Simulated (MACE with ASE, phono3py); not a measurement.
# Lattice thermal conductivity of NaF at 800 K and 100 K, extrapolated from three computed temperatures

Thermal-stress estimates for a sodium fluoride window or crystal need its conductivity over the whole working range, while a calculation may list only a few temperatures. Here the rows at 200, 300 and 500 K are used to predict the conductivity κ at 800 K and at 100 K. The phonon calculation started from a structure in the Crystallography Open Database, relaxed with the same machine-learned potential that gave the forces.

| quantity | symbol | value | unit | origin |
| --- | --- | --- | --- | --- |
| upper withheld temperature | $T^*$ | 800 | K | setting of the series |
| lower withheld temperature | $T_l$ | 100 | K | setting of the series |
| conductivity at 200 K | $\kappa_1$ | 23.51 | W/(m K) | computed [1] |
| conductivity at 500 K | $\kappa_3$ | 9.284 | W/(m K) | computed [1] |

[1] Computed: phono3py 4.10.0, machine-learned interatomic potential MACE-MPA-0 medium (trained on PBE and PBE+U energies and forces), no electrons; phono3py on the potential's forces.

## A student's solution

Phonons scatter more often as the crystal gets hotter, and the scattering rate is linear in T. The lifetime therefore falls linearly, and κ with it. The straight line through the values at 200 K and 500 K gives at 800 K

$$\kappa=9.284+\frac{9.284-23.51}{500-200}\,(800-500)=-4.942\ \mathrm{W/(m\,K)}.$$

A conductivity can't be negative, so I conclude that NaF hardly conducts heat at 800 K.

## Tutor's comment: the rate is linear, the lifetime is not

The first sentence is right for a hot crystal, but the second doesn't follow from it. The lifetime is the reciprocal of the rate, so it falls as 1/T and never reaches zero.

The negative sign was the warning. It would mean heat flowing from cold to hot, and setting it to zero hides the fault. The student's line crosses zero near 700 K, where nothing happens to the crystal that could stop its phonons. The quantity to draw as a straight line is the resistivity $W=1/\kappa$.

## From phonon collisions to the resistivity

Let mode λ have frequency ω, velocity v, equilibrium occupation n and lifetime τ. In the relaxation-time approximation the Boltzmann equation for a temperature gradient along x is

$$v_x\frac{\partial n}{\partial T}\frac{dT}{dx}=-\frac{\delta n}{\tau}.$$

Putting δn into the heat current $j_x=V^{-1}\sum_\lambda\hbar\omega v_x\,\delta n$, and using cubic symmetry to replace $v_x^2$ by $v^2/3$ in the sum, gives

$$\kappa=\frac{1}{3V}\sum_\lambda C v^2\tau,\qquad C=\hbar\omega\frac{\partial n}{\partial T}.$$

With $x=\hbar\omega/k_BT$, the expansions for a hot crystal are

$$C=k_B\frac{(x/2)^2}{\sinh^2(x/2)}\approx k_B\left(1-\frac{x^2}{12}\right),\qquad n+\tfrac12=\tfrac12\coth\frac{x}{2}\approx\frac1x+\frac{x}{12}.$$

A phonon can decay into two others, ω = ω′ + ω″. Forward less backward processes, linearised in δn, give a rate proportional to $(n'+1)(n''+1)-n'n''=1+n'+n''$. It can also absorb a partner, ω + ω′ = ω″, with a rate proportional to $n'(n''+1)-(n'+1)n''=n'-n''$. Inserting the expansion and the energy balance of each process,

$$1+n'+n''\approx\frac{k_BT}{\hbar}\frac{\omega}{\omega'\omega''}+\frac{\hbar\omega}{12k_BT},\qquad n'-n''\approx\frac{k_BT}{\hbar}\frac{\omega}{\omega'\omega''}-\frac{\hbar\omega}{12k_BT}.$$

Both rates are proportional to T at leading order. On cooling, the correction strengthens decay and weakens absorption, the latter being the first sign of the partners freezing out.

Isotope scattering would add a rate independent of T, but sodium and fluorine each have a single stable isotope, so this term vanishes. At fixed volume, with constant frequencies and coupling strengths, $1/\tau=AT+B/T$ for each mode. To first order in the corrections,

$$W=\frac{1}{D}\left(T+\frac{c}{T}\right),\qquad D=\frac{k_B}{3V}\sum_\lambda\frac{v^2}{A},\qquad c=\left\langle\frac{1}{12}\left(\frac{\hbar\omega}{k_B}\right)^2+\frac{B}{A}\right\rangle,$$

where the average is weighted by $v^2/A$. Around a temperature $T_0$ inside the fitted range, $1/T\approx 2/T_0-T/T_0^2$, so

$$W\approx a+bT,\qquad a=\frac{2c}{DT_0},\qquad b=\frac1D\left(1-\frac{c}{T_0^2}\right).$$

A positive a means that the falling heat capacity and the decay term win; a negative a means that the weakening of absorption wins.

The engineer's power law $\kappa\propto T^{-m}$ is a straight line of ln κ against ln T. The local exponent of the resistivity line is

$$-\frac{d\ln\kappa}{d\ln T}=\frac{bT}{a+bT}=1-\frac{a}{W},$$

which exceeds one when a is negative.

## The resistivity line

W is expressed in 10⁻³ m K/W, so that $W=1000/\kappa$ with κ in W/(m K).

Fitted rows, W = 1000/κ; u = T less its mean, w = W less its mean; the sums of the last two columns are S_xx and S_xy (computed: phono3py 4.10.0, machine-learned interatomic potential MACE-MPA-0 medium (trained on PBE and PBE+U energies and forces), no electrons; phono3py on the potential's forces):

| κ (W/(m K)) | T (K) | W (10⁻³ m K/W) | u | w | u² | u·w |
| --- | --- | --- | --- | --- | --- | --- |
| 23.51 | 200 | 42.54 | −133.3 | −29.007 | 17769 | 3867 |
| 15.53 | 300 | 64.39 | −33.3 | −7.157 | 1109 | 238 |
| 9.284 | 500 | 107.71 | 166.7 | 36.163 | 27789 | 6028 |
| sum | 1000 | 214.64 |  |  | 46667 | 10133 |
| mean | 333.3 | 71.547 |  |  |  |  |

Minimising $\sum(W_i-a-bT_i)^2$ with respect to a and b gives

$$b=\frac{S_{xy}}{S_{xx}}=\frac{10133}{46667}=0.2171\quad(\text{in }10^{-3}\ \mathrm{m\,K/W\ per\ K}),$$

$$a=\bar W-b\bar T=71.547-0.2171\times333.3=-0.812\quad(\text{in }10^{-3}\ \mathrm{m\,K/W}).$$

At 300 K the intercept is a small share of the resistivity:

$$\frac{a}{W}=\frac{-0.812}{-0.812+0.2171\times300}=-0.013.$$

Residuals of the line, W less (intercept + slope × T) (arithmetic):

| T | W | line | residual |
| --- | --- | --- | --- |
| 200 | 42.54 | 42.608 | −0.068 |
| 300 | 64.39 | 64.318 | 0.072 |
| 500 | 107.71 | 107.738 | −0.028 |

The root of the sum of squared residuals, divided by n − 2 = 1 before the root is taken, is $s=0.10\times10^{-3}$ m K/W. The middle point lies above the line and the outer two below it, so W bends downwards at both ends. The term c/T with negative c has this shape.

## Predictions at the two ends

The resistivity line gives at 800 K

$$\kappa=\frac{1000}{-0.812+0.2171\times800}=5.785\ \mathrm{W/(m\,K)}.$$

The power law is taken through the rows at 200 K and 500 K:

$$m=\frac{\ln(23.51/9.284)}{\ln(500/200)}=1.01,$$

$$\kappa=9.284\left(\frac{800}{500}\right)^{-1.01}=5.775\ \mathrm{W/(m\,K)}.$$

At 100 K the line and the power law give, in turn,

$$\kappa=\frac{1000}{-0.812+0.2171\times100}=47.85\ \mathrm{W/(m\,K)},$$

$$\kappa=23.51\left(\frac{100}{200}\right)^{-1.01}=47.35\ \mathrm{W/(m\,K)}.$$

| quantity | by hand | reference | unit | hand value less reference |
| --- | --- | --- | --- | --- |
| κ at 800 K, linear resistivity | 5.785 | 5.796 (a) | W/(m K) | −0.011 (−0.2 %) |
| κ at 800 K, power law | 5.775 | 5.796 (a) | W/(m K) | −0.021 (−0.4 %) |
| κ at 100 K, linear resistivity | 47.85 | 50.32 (a) | W/(m K) | −2.5 (−4.9 %) |
| κ at 100 K, power law | 47.35 | 50.32 (a) | W/(m K) | −3.0 (−5.9 %) |

(a) Full calculation of the withheld temperature, by phono3py 4.10.0, machine-learned interatomic potential MACE-MPA-0 medium (trained on PBE and PBE+U energies and forces), no electrons; phono3py on the potential's forces.

## Why the hot end works and the cold end drifts

The references are the same phonon calculation at the withheld temperatures, not measurements. At 800 K both laws are low by less than half a per cent. The line comes closer because its local exponent tends to one on heating, as that of the full result does, while the power law keeps its fixed exponent. Rounding doesn't create this order: m was rounded down, and with more digits the power law would come out slightly lower still.

At 100 K the line is 4.9 % low and the power law 5.9 % low. The sign identifies the stronger effect. A falling heat capacity alone would put the full result below a 1/T continuation, yet it lies above, so the loss of scattering partners outweighs it. The downward bend in the residuals already pointed this way.

The small intercept probably hides a cancellation. A mode with ħω = k_BT has lost about 8 % of its heat capacity, several times the share of a in W, and in a crystal of such light ions many modes are at least that high at 200 K. This is argued from the expansion, not shown mode by mode. Further down the two effects no longer balance, and the first-order expansion itself fails.

## What limits the accuracy

For the extrapolation to 800 K the critical input is κ at 500 K. The fitted line changes with each resistivity as

$$\frac{\partial W(T)}{\partial W_i}=\frac13+\frac{(T-\bar T)\,u_i}{S_{xx}},$$

which at 800 K is close to −1, 0 and 2 for the three rows in order. An error of 1 % in κ at 500 K alone thus shifts the prediction by about 1.2 % in the same direction. At 100 K the form of the law is the limit.

For a real crystal the larger doubt is the common scale of the computed conductivities. Every prediction here scales with the first power of an error in it, and the comparison cannot reveal such an error. The calculation also leaves out the long-range dipole term, which splits the optical modes of an ionic crystal at long wavelengths. Machine-learned potentials of this kind tend to be too soft, and the relaxation-time approximation counts normal collisions as resistive; both tend to make κ too low. The missing four-phonon scattering acts the other way and, together with thermal expansion, makes the real fall towards 800 K steeper than 1/T. An exponent near 1.01 should therefore not be carried over to measured data.

Within this model, then, either law serves for 800 K, while at 100 K both give a value about 5 to 6 % too low.

Wall times in the study that this comes from, which may hold more runs than are used here (MACE-MPA-0, NaF), all on 2 threads of Arm Neoverse V2, shared host:

| program | run | atoms | supercell | third-order supercell | dense mesh | runs | wall time |
| --- | --- | --- | --- | --- | --- | --- | --- |
| MACE with ASE | relax cell and atoms | 2 | – | – | – | 1 | 7.4 s |
| MACE with ASE | second- and third-order force constants | 2 in the unit cell | 5×5×5 | 3×3×3 | – | 1 | 5.4 min |
| phono3py | three-phonon scattering from given force constants | 2 in the unit cell | 5×5×5 | 3×3×3 | 19×19×19 | 2 | 81 to 89 s each |
